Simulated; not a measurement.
# Which way do the moments of MnBi2Te4 point?, part 2 of 2

Aim: the direction that the moments of MnBi2Te4 prefer, and how far the answer is converged.

Plane-wave spin-polarised DFT; first run at PBEsol; each input names its own settings.

So far: The structure; The magnetic state; Anisotropy on a 10×10×5 mesh.

**3. Anisotropy on a 10×10×5 mesh (continued)**

Level of this step: PBEsol; plane-wave spin-polarised DFT, collinear, default PAW files, magnetocrystalline anisotropy from one run's states.

Force theorem, second variation; meV a cell from the first direction. Anisotropy, by row:

| x | y | z | energy (meV) | energy tetrahedra (meV) | beyond first order (meV) | on atom Mn1 (meV) | on atom Mn2 (meV) | on atom Bi3 (meV) | on atom Bi4 (meV) | on atom Bi5 (meV) |
| --- | --- | --- | --- | --- | --- | --- | --- | --- | --- | --- |
| 0 | 0.09136 | 0.9958 | 0 | 0 | 0.01163 | 0 | 0 | 0 | 0 | 0 |
| 0 | -0.9958 | 0.09136 | 0.5156 | 1.127 | 0.01402 | 0.1519 | 0.1519 | -0.08864 | -0.08864 | -0.08864 |
| 1 | 0 | 0 | 0.1551 | -0.1829 | 0.009458 | 0.1431 | 0.1431 | -0.0608 | -0.0608 | -0.0608 |
| 0 | -0.6395 | 0.7688 | 0.2623 | 0.6846 | 0.01482 | 0.05953 | 0.05953 | -0.1034 | -0.1034 | -0.1034 |
| 0 | 0.7688 | 0.6395 | 0.2414 | 0.3904 | 0.01053 | 0.09206 | 0.09206 | 0.01202 | 0.01202 | 0.01202 |
| 0.8 | -0.4451 | 0.4023 | 0.2204 | 0.1752 | 0.01189 | 0.1216 | 0.1216 | -0.07924 | -0.07924 | -0.07924 |

Energies count from the first direction. A cell here is the cell of the run, with 14 atoms. «Beyond first order» is the run's estimate of what its approximation leaves out. The last columns give the parts found on single atoms (the first five of 14), which need not add up to the whole.

The directions spread over 0.516 meV a cell, the easiest of those tried, (0.00, 0.09, 1.00), lying 5° from the conventional c axis. The largest of the run's measures of uncertainty (scatter between sub-meshes where computed, gap between the sums, terms beyond first order) is 0.612 meV.

**4. Anisotropy on a 6×6×3 mesh**

Differences of this size are sensitive to the sampling, so the pass is repeated on another mesh.

Input file input.yaml:

```yaml
crystal:
  lattice:
    - [2.16685, 1.2510314308, 13.6367666667]
    - [-2.16685, 1.2510314308, 13.6367666667]
    - [0.0, -5.0041257232, 27.2735333334]
  atoms:
    - { symbol: Mn, position: [0.0, 0.0, 0.0], spin: 4.3 }
    - { symbol: Mn, position: [0.0, 0.0, 0.5], spin: -4.3 }
    - { symbol: Bi, position: [0.4249, 0.4249, 0.21245] }
    - { symbol: Bi, position: [0.4249, 0.4249, 0.71245] }
    - { symbol: Bi, position: [0.5751, 0.5751, 0.28755] }
    - { symbol: Bi, position: [0.5751, 0.5751, 0.78755] }
    - { symbol: Te, position: [0.1333, 0.1333, 0.06665] }
    - { symbol: Te, position: [0.1333, 0.1333, 0.56665] }
    - { symbol: Te, position: [0.8667, 0.8667, 0.43335] }
    - { symbol: Te, position: [0.8667, 0.8667, 0.93335] }
    - { symbol: Te, position: [0.2944, 0.2944, 0.1472] }
    - { symbol: Te, position: [0.2944, 0.2944, 0.6472] }
    - { symbol: Te, position: [0.7056, 0.7056, 0.3528] }
    - { symbol: Te, position: [0.7056, 0.7056, 0.8528] }
magnetization:
  spin_polarized: true
kpoints:
  mp_grid: { grid: [8, 8, 4] }
hamiltonian:
  xc: pbesol
scf:
  occupations: { method: fermi_dirac, width: 0.1 }
  lower_state_search: "off"
output:
  eigenstates:
    nscf_kmesh: { grid: [6, 6, 3] }
    top_band: c218
    magnetocrystalline_anisotropy: {}
checkpoint:
  read: ground.run
```

The run is started by

```console
$ dft run input.yaml --threads 8 --pin off --max-ram 15360MiB --backend cpu --events-out ev --progress --plain --runs-dir out
```

Numbers of over 12 decimals in the logs are rounded to 6 here.

The log of the run:

```text
[...]
Crystal: 14 atoms, lattice volume = 443.598 Å³
Basis set: ecut = 420 eV, 8683 PW (Γ), FFT grids on a1−a2, a2, −a1−a2+a3
Bands: 136, of which v1, the nominal top of the filled ones, is band 109 counted from 1 (108 counted from 0)
Symmetry: 4 space group operations
[...]
k-points: 78 of 256
[...]
SCF iter   3: F=-111919.353128 eV  HF=-111919.353128 eV  |F-HF|=1.12e-9  |Δ(HF+E_count)|=   1.02e-9  Δρ=1.97e-7 (↑1.97e-7 ↓1.97e-7)  dr2=1.61e-9  dr2_m=1.77e-12  M=0.000 μB ∫|m|=9.505 μB  ethr=1.67e-12  ⟨swp⟩=1.0  Hψ=47774  notcnv=0
SCF 1 converged in 3 iterations: F = -111919.353128 eV  dr2 = 1.61e-9
[...]
Magnetocrystalline anisotropy: 0 of 34 k-points coupled
Magnetocrystalline anisotropy: 9 of 34 k-points coupled
[...]
Magnetocrystalline anisotropy: 34 of 34 k-points coupled
SCF converged after 3 iterations
Magnetization: 0.0000 μB (109.0000 up, 109.0000 down)
Absolute magnetization: 9.5140 μB (∫|ρ↑−ρ↓|, with the PAW one-centre terms)
[...]
Per-site moments (μB) at R_I (Å): [(4.307199, 1.223481), (-4.307199, 1.223481), (-0.025360, 1.249492), (0.025360, 1.249492), (0.025360, 1.249492), (-0.025360, 1.249492), (-0.012468, 1.249492), (0.012468, 1.249492), (0.012468, 1.249492), (-0.012468, 1.249492), (0.00612453, 1.223481), (-0.00612454, 1.223481), (-0.00612454, 1.223481), (0.00612453, 1.223481)]
Free energy (F): -111919.353128 eV
[...]
Internal energy: -111919.337441 eV  (E = F + TS)
E sigma→0 (E₀):  -111919.345285 eV
Entropy (-TS):   -0.015688 eV (-1.121 meV/atom)
Fermi energy:    9.518119 eV
[...]
--- Band table (eV; the first three rows and the last of 156) ---
  k-point 0 ↑: bands = [... 105 lower, 8.5674, 8.7471, 8.8381, 9.2926, 9.7595, 10.0005, 10.1249, 10.1342, ... 23 higher]
  k-point 1 ↑: bands = [... 105 lower, 8.3411, 8.5523, 8.8923, 8.9290, 10.0327, 10.1244, 10.1919, 10.4244, ... 23 higher]
  k-point 2 ↑: bands = [... 105 lower, 8.2724, 8.4195, 8.8713, 8.9705, 10.1204, 10.3555, 10.4188, 10.4535, ... 23 higher]
  k-point 77 ↓: bands = [... 105 lower, 8.4095, 8.5471, 8.8111, 9.0908, 10.0650, 10.1994, 10.2297, 10.3505, ... 23 higher]
```

Wall time 4.5 min (8 threads of Arm Neoverse V2, shared host); peak memory 7.5 GiB.

Read from the output:

```yaml
free_energy: -111919.3531 eV
gap_by_band_count: 0.4669 eV
symmetry_operations: 4
final_state: antiferromagnetic
kernel_scale: 1.014
goldstone_residual: 0.007996
```

Force theorem, second variation; meV a cell from the first direction. Anisotropy, by row:

| x | y | z | energy (meV) | energy tetrahedra (meV) | beyond first order (meV) | on atom Mn1 (meV) | on atom Mn2 (meV) | on atom Bi3 (meV) | on atom Bi4 (meV) | on atom Bi5 (meV) |
| --- | --- | --- | --- | --- | --- | --- | --- | --- | --- | --- |
| 0 | 0.09136 | 0.9958 | 0 | 0 | 0.01197 | 0 | 0 | 0 | 0 | 0 |
| 0 | -0.9958 | 0.09136 | 1.143 | 2.275 | 0.01784 | 0.1499 | 0.1499 | -0.09889 | -0.09889 | -0.09889 |
| 1 | 0 | 0 | -0.2097 | -0.6112 | 0.01198 | 0.1268 | 0.1268 | -0.1379 | -0.1379 | -0.1379 |
| 0 | -0.6395 | 0.7688 | 0.8344 | 1.69 | 0.01604 | 0.06796 | 0.06796 | -0.1393 | -0.1393 | -0.1393 |
| 0 | 0.7688 | 0.6395 | 0.2969 | 0.5231 | 0.01304 | 0.08243 | 0.08243 | 0.03678 | 0.03678 | 0.03678 |
| 0.8 | -0.4451 | 0.4023 | 0.2139 | 0.3097 | 0.01414 | 0.1143 | 0.1143 | -0.1439 | -0.1439 | -0.1439 |

The directions spread over 1.35 meV a cell, the easiest of those tried, (1.00, 0.00, 0.00), lying 90° from the conventional c axis. The largest of the run's measures of uncertainty (scatter between sub-meshes where computed, gap between the sums, terms beyond first order) is 1.13 meV.

**5. Convergence**

| mesh | range of energies (meV a cell) | easiest, from c (°) | time |
| --- | --- | --- | --- |
| 6×6×3 | 1.35 | 90 | 4.5 min |
| 10×10×5 | 0.516 | 5 | 12 min |

**6. Summary of results**

```json
{
  "spread of the directions' energies": "0.516 meV a cell",
  "largest measure of uncertainty": "0.612 meV"
}
```

The easy direction is not determined: the directions spread over 0.516 meV a cell, while its error estimate, its scatter between sub-meshes or the gap between its two sums reaches 0.612 meV. The easiest direction changes between the last two meshes, so it is not settled. The run's own quadratic fit puts the easiest axis at (0.00, -0.11, -0.99), 6° from c, and the hardest at (0.00, -0.99, 0.11), 0.516 meV higher. The sum by tetrahedra picks another easy direction than the smeared sum on 10×10×5.

To bear in mind: The dipole–dipole energy is not included. The cell is a database entry; whether it is the phase that this substance takes at low temperature was not checked, so the results belong to this structure alone.

[Logs and program files are shortened in this print: banners, set-up blocks, solver, clock and traceback lines can be left out without a mark of their own.]

[Logs are printed without paths, hosts, clocks, repeated set-up lines and the standing remarks that a program may print on its own settings, such as how far it seeks lower states.]

[Hosts, paths, dates, database ids (printed as entryN), source tags and the programs' standing remarks are cut or masked in the printed files.]

[Where a cell is said to come from a database of computed structures, the database is the Materials Project.]
